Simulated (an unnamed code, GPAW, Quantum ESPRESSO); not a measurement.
# CaS: valence-band photoemission, part 7 of 10

What would valence photoemission of CaS look like, and what sets its shape?

unnamed code, Quantum ESPRESSO 7.5 and GPAW 26.7.0; DFT, PBE, plane-wave PAW, default files, scalar-relativistic (the session's first sound run).

So far. Step 4 (With LDA): At this level the gap is 2.14 eV on the path. Step 7 (Quantum ESPRESSO: self-consistent run): At this level the gap is 2.35 eV on the k-mesh of the self-consistent run, which can miss the band edges.

The database entry behind the starting cell differs from later determinations by our own check (0.1 to 0.3 % short, probably kX units), so it need not match the best structure at ambient conditions.

## (10) Quantum ESPRESSO: bands

Level of this step: DFT, PBE, plane waves, ultrasoft GBRV pseudopotentials, scalar-relativistic (Quantum ESPRESSO).

The bands are solved at chosen points on the fixed potential.

Contents of bands.in:

```
&control
  calculation = 'bands'
  prefix = 'pes'
  outdir = './tmp'
  pseudo_dir = './pp'
  verbosity = 'high'
/
&system
  ibrav = 0
  nat = 2
  ntyp = 2
  ecutwfc = 40.0
  ecutrho = 200.0
  occupations = 'smearing'
  nbnd = 16
  smearing = 'fd'
  degauss = 0.00147
/
&electrons
  conv_thr = 1.2e-08
  mixing_beta = 0.5
  electron_maxstep = 120
  diago_full_acc = .true.
/
ATOMIC_SPECIES
Ca 40.0780 ca_pbe_v1.uspp.F.UPF
S 32.0600 s_pbe_v1.4.uspp.F.UPF
CELL_PARAMETERS angstrom
 0.000000000 2.843000000 2.843000000
 2.843000000 0.000000000 2.843000000
 2.843000000 2.843000000 0.000000000
ATOMIC_POSITIONS crystal
Ca 0.000000000 0.000000000 0.000000000
S 0.500000000 0.500000000 0.500000000
K_POINTS crystal
92
 0.00000000 0.00000000 0.00000000 1
 0.03333333 0.00000000 0.03333333 1
 0.06666667 0.00000000 0.06666667 1
 0.10000000 0.00000000 0.10000000 1
 0.13333333 0.00000000 0.13333333 1
 0.16666667 0.00000000 0.16666667 1
 ! [... 84 more points ...]
 0.50000000 0.01666667 0.51666667 1
 0.50000000 0.00000000 0.50000000 1
```

Command:

```
$ OMP_NUM_THREADS=1 mpirun -n 4 pw.x -nk 4 -in bands.in > bands.out
```

Output:

```text
[banner, memory and clock lines left out]
Program PWSCF v.7.5 starts

          URL

     Atomic positions and unit cell read from directory:
     ./tmp/pes.save/

     Message from routine setup:
     using ibrav=0 with symmetry is DISCOURAGED, use correct ibrav instead

     G-vector sticks info

     bravais-lattice index     =            0
     lattice parameter (alat)  =       7.5979  a.u.
     unit-cell volume          =     310.1396 (a.u.)^3
     number of atoms/cell      =            2
     number of atomic types    =            2
     number of electrons       =        16.00
     number of Kohn-Sham states=           16
     kinetic-energy cutoff     =      40.0000  Ry
     charge density cutoff     =     200.0000  Ry
     Exchange-correlation=  SLA  PW   PBX  PBC
                           (   1   4   3   4   0   0   0)

     celldm(1)=   7.597850  celldm(2)=   0.000000  celldm(3)=   0.000000
     celldm(4)=   0.000000  celldm(5)=   0.000000  celldm(6)=   0.000000

     crystal axes: (cart. coord. in units of alat)
               a(1) = (   0.000000   0.707107   0.707107 )
               a(2) = (   0.707107   0.000000   0.707107 )
               a(3) = (   0.707107   0.707107   0.000000 )

     reciprocal axes: (cart. coord. in units 2 pi/alat)
               b(1) = ( -0.707107  0.707107  0.707107 )
               b(2) = (  0.707107 -0.707107  0.707107 )
               b(3) = (  0.707107  0.707107 -0.707107 )

     PseudoPot. # 1 for Ca read from file:
     ./pp/ca_pbe_v1.uspp.F.UPF
     Pseudo is Ultrasoft + core correction, Zval = 10.0
     Generated by new atomic code, or converted to UPF format
     Using radial grid of  845 points,  6 beta functions with:
                l(1) =   0
                l(2) =   0
                l(3) =   1
                l(4) =   1
                l(5) =   2
                l(6) =   2
     Q(r) pseudized with  8 coefficients,  rinner =    1.500   1.500   1.500
                                                       1.500   1.500

     PseudoPot. # 2 for S  read from file:
     ./pp/s_pbe_v1.4.uspp.F.UPF
     Pseudo is Ultrasoft + core correction, Zval =  6.0
     Generated by new atomic code, or converted to UPF format
     Using radial grid of  907 points,  6 beta functions with:
                l(1) =   0
                l(2) =   0
                l(3) =   1
                l(4) =   1
                l(5) =   2
                l(6) =   2
     Q(r) pseudized with  8 coefficients,  rinner =    1.300   1.300   1.300
                                                       1.300   1.300

     atomic species   valence    mass     pseudopotential
     Ca               10.00    40.07800     Ca( 1.00)
     S                 6.00    32.06000     S ( 1.00)

     48 Sym. Ops., with inversion, found

                                    s                        frac. trans.

      isym =  1     identity

 cryst.   s( 1) = (     1          0          0      )
                  (     0          1          0      )
                  (     0          0          1      )

 cart.    s( 1) = (  1.0000000 -0.0000000  0.0000000 )
                  ( -0.0000000  1.0000000  0.0000000 )
                  ( -0.0000000  0.0000000  1.0000000 )

      isym =  2     180 deg rotation - cart. axis [0,0,1]

 cryst.   s( 2) = (     0          1         -1      )
                  (     1          0         -1      )
                  (     0          0         -1      )

 cart.    s( 2) = ( -1.0000000  0.0000000  0.0000000 )
                  (  0.0000000 -1.0000000  0.0000000 )
                  (  0.0000000 -0.0000000  1.0000000 )

      isym =  3     180 deg rotation - cart. axis [0,1,0]

 cryst.   s( 3) = (     0         -1          1      )
                  (     0         -1          0      )
                  (     1         -1          0      )

 cart.    s( 3) = ( -1.0000000 -0.0000000 -0.0000000 )
                  (  0.0000000  1.0000000 -0.0000000 )
                  (  0.0000000  0.0000000 -1.0000000 )

      isym =  4     180 deg rotation - cart. axis [1,0,0]

 cryst.   s( 4) = (    -1          0          0      )
                  (    -1          0          1      )
                  (    -1          1          0      )

 cart.    s( 4) = (  1.0000000  0.0000000 -0.0000000 )
                  ( -0.0000000 -1.0000000 -0.0000000 )
                  ( -0.0000000 -0.0000000 -1.0000000 )

      isym =  5     180 deg rotation - cart. axis [1,1,0]

 cryst.   s( 5) = (    -1          0          1      )
[...]
cart.    s( 5) = ( -0.0000000  1.0000000 -0.0000000 )
[...]
isym =  6     180 deg rotation - cart. axis [1,-1,0]

 cryst.   s( 6) = (     0         -1          0      )
[...]
cart.    s( 6) = (  0.0000000 -1.0000000 -0.0000000 )
[...]
isym =  7      90 deg rotation - cart. axis [0,0,-1]

 cryst.   s( 7) = (     0          1          0      )
[...]
cart.    s( 7) = (  0.0000000  1.0000000  0.0000000 )
[...]
isym =  8      90 deg rotation - cart. axis [0,0,1]

 cryst.   s( 8) = (     1          0         -1      )
[...]
cart.    s( 8) = ( -0.0000000 -1.0000000  0.0000000 )
[...]
isym =  9     180 deg rotation - cart. axis [1,0,1]

 cryst.   s( 9) = (    -1          1          0      )
[...]
cart.    s( 9) = (  0.0000000  0.0000000  1.0000000 )
[...]
isym = 10     180 deg rotation - cart. axis [-1,0,1]

 cryst.   s(10) = (     0          0         -1      )
[...]
cart.    s(10) = ( -0.0000000  0.0000000 -1.0000000 )
[...]
isym = 11      90 deg rotation - cart. axis [0,1,0]

 cryst.   s(11) = (     0          0          1      )
[...]
cart.    s(11) = ( -0.0000000 -0.0000000  1.0000000 )
[...]
isym = 12      90 deg rotation - cart. axis [0,-1,0]

 cryst.   s(12) = (     1         -1          0      )
[...]
cart.    s(12) = (  0.0000000 -0.0000000 -1.0000000 )
[...]
isym = 13     180 deg rotation - cart. axis [0,1,1]

 cryst.   s(13) = (     1          0          0      )
[...]
cart.    s(13) = ( -1.0000000  0.0000000 -0.0000000 )
[...]
isym = 14     180 deg rotation - cart. axis [0,1,-1]

 cryst.   s(14) = (    -1          0          0      )
[...]
cart.    s(14) = ( -1.0000000 -0.0000000  0.0000000 )
[...]
isym = 15      90 deg rotation - cart. axis [-1,0,0]

 cryst.   s(15) = (     0         -1          1      )
[...]
k(   92) = (   0.5000000   0.0000000   0.5000000), wk =   0.0217391

     Dense  grid:    14841 G-vectors     FFT dimensions: (  36,  36,  36)

     Smooth grid:    10657 G-vectors     FFT dimensions: (  32,  32,  32)

     Check: negative core charge=   -0.000001

     The potential is recalculated from file :
     ./tmp/pes.save/charge-density

     Starting wfcs are   14 randomized atomic wfcs +    2 random wfcs

     Band Structure Calculation
     Davidson diagonalization with overlap

     Computing kpt #:     1  of    23 on this pool

     Computing kpt #:     2  of    23 on this pool

     Computing kpt #:     3  of    23 on this pool

     Computing kpt #:     4  of    23 on this pool

     Computing kpt #:     5  of    23 on this pool

     Computing kpt #:     6  of    23 on this pool

     Computing kpt #:     7  of    23 on this pool

     Computing kpt #:     8  of    23 on this pool

     Computing kpt #:     9  of    23 on this pool

     Computing kpt #:    10  of    23 on this pool

     Computing kpt #:    11  of    23 on this pool

     Computing kpt #:    12  of    23 on this pool

     Computing kpt #:    13  of    23 on this pool

     Computing kpt #:    14  of    23 on this pool

     Computing kpt #:    15  of    23 on this pool

     Computing kpt #:    16  of    23 on this pool

     Computing kpt #:    17  of    23 on this pool

     Computing kpt #:    18  of    23 on this pool

     Computing kpt #:    19  of    23 on this pool

     Computing kpt #:    20  of    23 on this pool

     Computing kpt #:    21  of    23 on this pool

     Computing kpt #:    22  of    23 on this pool

     Computing kpt #:    23  of    23 on this pool

     ethr =  7.50E-11,  avg # of iterations = 38.1

     End of band structure calculation

          k = 0.0000 0.0000 0.0000 (  1363 PWs)   bands (ev):

   -33.1258 -14.1011 -14.1011 -14.1011  -5.2566   6.0779   6.0779   6.0779
    10.2437  10.2437  10.2437  10.2610  10.8370  10.8370  16.9421  19.1278

          k = 0.0000 0.0471-0.0000 (  1351 PWs)   bands (ev):

   -33.1256 -14.1030 -14.1016 -14.1016  -5.2460   5.9898   6.0610   6.0610
    10.2146  10.2875  10.2875  10.3281  10.8452  10.9134  16.9725  19.0574

          k = 0.0000 0.0943-0.0000 (  1323 PWs)   bands (ev):

   -33.1251 -14.1084 -14.1032 -14.1032  -5.2150   5.7560   6.0131   6.0131
    10.1308  10.4153  10.4153  10.4649  10.8695  11.1756  17.0565  18.8670

          k =-0.0000 0.1414 0.0000 (  1323 PWs)   bands (ev):

   -33.1243 -14.1170 -14.1058 -14.1058  -5.1660   5.4391   5.9413   5.9413
    10.0016  10.5966  10.6166  10.6166  10.9092  11.6326  17.1749  18.6027

          k =-0.0000 0.1886 0.0000 (  1323 PWs)   bands (ev):

   -33.1232 -14.1281 -14.1092 -14.1092  -5.1028   5.0949   5.8546   5.8546
     9.8393  10.7259  10.8768  10.8768  10.9631  12.2193  17.3049  18.3100

          k = 0.0000 0.2357-0.0000 (  1319 PWs)   bands (ev):

   -33.1219 -14.1409 -14.1134 -14.1134  -5.0302   4.7617   5.7618   5.7618
     9.6569  10.8670  11.0294  11.1788  11.1788  12.8730  17.4283  18.0258

          k =-0.0000 0.2828 0.0000 (  1327 PWs)   bands (ev):

   -33.1205 -14.1544 -14.1181 -14.1181  -4.9538   4.4633   5.6698   5.6698
     9.4660  11.0249  11.1059  11.5033  11.5033  13.5488  17.1855  17.5358

          k =-0.0000 0.3300 0.0000 (  1331 PWs)   bands (ev):

   -33.1189 -14.1680 -14.1231 -14.1231  -4.8790   4.2139   5.5836   5.5836
     9.2763  11.1897  11.1992  11.8292  11.8292  14.2082  16.3715  17.6002

          k = 0.0000 0.3771-0.0000 (  1331 PWs)   bands (ev):

[...]
k = 0.0000 0.4243-0.0000 (  1323 PWs)   bands (ev):

[...]
k = 0.0000 0.4714-0.0000 (  1331 PWs)   bands (ev):

[...]
k =-0.0000 0.5185 0.0000 (  1323 PWs)   bands (ev):

[...]
k =-0.0000 0.5657 0.0000 (  1319 PWs)   bands (ev):

[...]
k =-0.0000 0.6128 0.0000 (  1330 PWs)   bands (ev):

[...]
k = 0.0000 0.6600-0.0000 (  1322 PWs)   bands (ev):

[...]
k = 0.0000 0.7071 0.0000 (  1298 PWs)   bands (ev):

[...]
k = 0.0118 0.7071 0.0118 (  1318 PWs)   bands (ev):

[...]
k = 0.0236 0.7071 0.0236 (  1318 PWs)   bands (ev):

[...]
k = 0.0354 0.7071 0.0354 (  1318 PWs)   bands (ev):

[...]
k = 0.0471 0.7071 0.0471 (  1326 PWs)   bands (ev):

[...]
k = 0.0589 0.7071 0.0589 (  1326 PWs)   bands (ev):

[...]
k = 0.0707 0.7071 0.0707 (  1328 PWs)   bands (ev):

[...]
k = 0.0825 0.7071 0.0825 (  1326 PWs)   bands (ev):

[...]
k = 0.0943 0.7071 0.0943 (  1326 PWs)   bands (ev):

[...]
k = 0.1061 0.7071 0.1061 (  1324 PWs)   bands (ev):

[...]
k = 0.1179 0.7071 0.1179 (  1320 PWs)   bands (ev):

[...]
k = 0.1296 0.7071 0.1296 (  1322 PWs)   bands (ev):

[...]
k = 0.1414 0.7071 0.1414 (  1322 PWs)   bands (ev):

[...]
k = 0.1532 0.7071 0.1532 (  1324 PWs)   bands (ev):

[...]
k = 0.1650 0.7071 0.1650 (  1324 PWs)   bands (ev):

[...]
k = 0.4596 0.4596-0.0000 (  1316 PWs)   bands (ev):

[...]
k = 0.4243 0.4243-0.0000 (  1320 PWs)   bands (ev):

[...]
k = 0.2121 0.2121-0.0000 (  1337 PWs)   bands (ev):

[...]
k = 0.1061 0.1061-0.0000 (  1331 PWs)   bands (ev):

[...]
k = 0.3536 0.6835 0.0236 (  1326 PWs)   bands (ev):

[...]
k = 0.3536 0.7071 0.0000 (  1316 PWs)   bands (ev):

[...]
k = 0.3300 0.7071 0.0000 (  1328 PWs)   bands (ev):

[...]
k = 0.3064 0.7071 0.0000 (  1328 PWs)   bands (ev):

[...]
k = 0.2828 0.7071 0.0000 (  1318 PWs)   bands (ev):

[...]
k = 0.2593 0.7071 0.0000 (  1320 PWs)   bands (ev):

[...]
k = 0.2357 0.7071-0.0000 (  1312 PWs)   bands (ev):

   -33.1105 -14.2065 -14.1691 -14.1580  -4.5417   4.0123   4.6693   4.6927
     9.7511  11.9902  11.9953  12.6203  12.8868  13.9516  16.0831  16.8989

          k = 0.2121 0.7071-0.0000 (  1312 PWs)   bands (ev):

   -33.1105 -14.2098 -14.1658 -14.1571  -4.5530   3.9702   4.7521   4.7595
     9.5375  11.9593  12.1733  12.6492  12.8860  13.6392  16.0873  17.0325

          k = 0.1886 0.7071-0.0000 (  1312 PWs)   bands (ev):

   -33.1105 -14.2128 -14.1628 -14.1560  -4.5650   3.9328   4.8329   4.8352
     9.3350  11.9276  12.3320  12.6737  12.8851  13.3505  16.1099  17.1683

          k = 0.1650 0.7071 0.0000 (  1314 PWs)   bands (ev):

   -33.1105 -14.2156 -14.1600 -14.1550  -4.5772   3.8999   4.9100   4.9171
     9.1459  11.8954  12.4699  12.6850  12.8842  13.0978  16.1488  17.3037

          k = 0.1414 0.7071 0.0000 (  1320 PWs)   bands (ev):

[... further rows ...]
```

This step gave:

```
gap on the path              : 2.354 eV
least direct gap on the path : 3.163 eV
valence top on path          : 3.00e-4 eV
```

The electronic bands at the labelled points (eV, zero at the valence-band maximum; v1 is the highest filled band, c1 the lowest empty one):

```csv
point,v4,v3,v2,v1,c1,c2,c3,c4
Γ,-11.33,0.00,0.00,0.00,4.17,4.17,4.17,4.18
0.47 of the way,-10.96,-1.86,-0.49,-0.49,3.20,5.11,5.12,5.75
X,-10.71,-2.28,-0.81,-0.81,2.35,5.61,6.04,6.79
0.47 of the way,-10.68,-2.23,-1.14,-0.87,2.72,5.84,6.37,6.70
U,-10.60,-2.04,-1.87,-1.02,3.68,6.32,6.44,6.44
jump to K,-10.60,-2.04,-1.87,-1.02,3.68,6.32,6.44,6.44
0.47 of the way,-10.79,-2.21,-0.98,-0.95,4.72,5.06,5.34,6.03
Γ,-11.33,0.00,0.00,0.00,4.17,4.17,4.17,4.18
0.53 of the way,-10.91,-1.97,-0.73,-0.73,4.33,5.07,5.07,6.34
L,-10.52,-3.10,-1.16,-1.16,5.22,6.08,6.21,6.21
0.53 of the way,-10.56,-2.58,-1.53,-1.18,4.97,5.25,6.48,6.75
W,-10.59,-1.79,-1.79,-1.55,4.83,4.83,6.01,6.44
0.47 of the way,-10.64,-2.15,-1.25,-1.24,3.26,5.85,6.25,6.60
X,-10.71,-2.28,-0.81,-0.81,2.35,5.61,6.04,6.79
```

The electronic bands as a text plot (rows in eV, shown from -8.0 to 4.8 only):

```
    4.5 |++++              +    +++++++++++++++            +
    4.0 |++++             +         ++++++++                +
    3.4 |    ++          +                                   +
    2.9 |      +++     ++                                     +
    2.4 |         +++++                                        ++
    1.8 |
    1.3 |
    0.8 |
    0.2 |*                            **
   -0.3 |******                   **********
   -0.8 |  **  ************    *** **     * ****              ***
   -1.4 |    *         **  *****  *        *    ***************
   -1.9 |     **         ****    *          *           ******
   -2.4 |       *********  ******            **       ***     ***
   -2.9 |                                      *******
   -3.5 |
   -4.0 |
   -4.5 |
   -5.1 |
   -5.6 |
   -6.1 |
   -6.7 |
   -7.2 |
   -7.7 |
         Γ           X  U|K            Γ         L        W     X
```

On this path the gap is indirect, 2.35 eV, with the valence top at Γ and the conduction bottom at X. The least direct gap is 3.16 eV.

(Continued in part 8 of 10.)

[Logs are printed without paths, hosts, clocks, repeated set-up lines and the standing remarks that a program may print on its own settings, such as how far it seeks lower states.]

[Hosts, paths, dates, database ids (printed as entryN), source tags and the programs' standing remarks are cut or masked in the printed files.]

[Maps of the electrostatic potential energy from the unnamed code leave out the sawtooth potential of an applied field or a dipole correction, so their vacuum need not be flat; work functions include it.]

[Peak lists hold at most the 14 tallest peaks of each spectrum; further lines can be left out.]
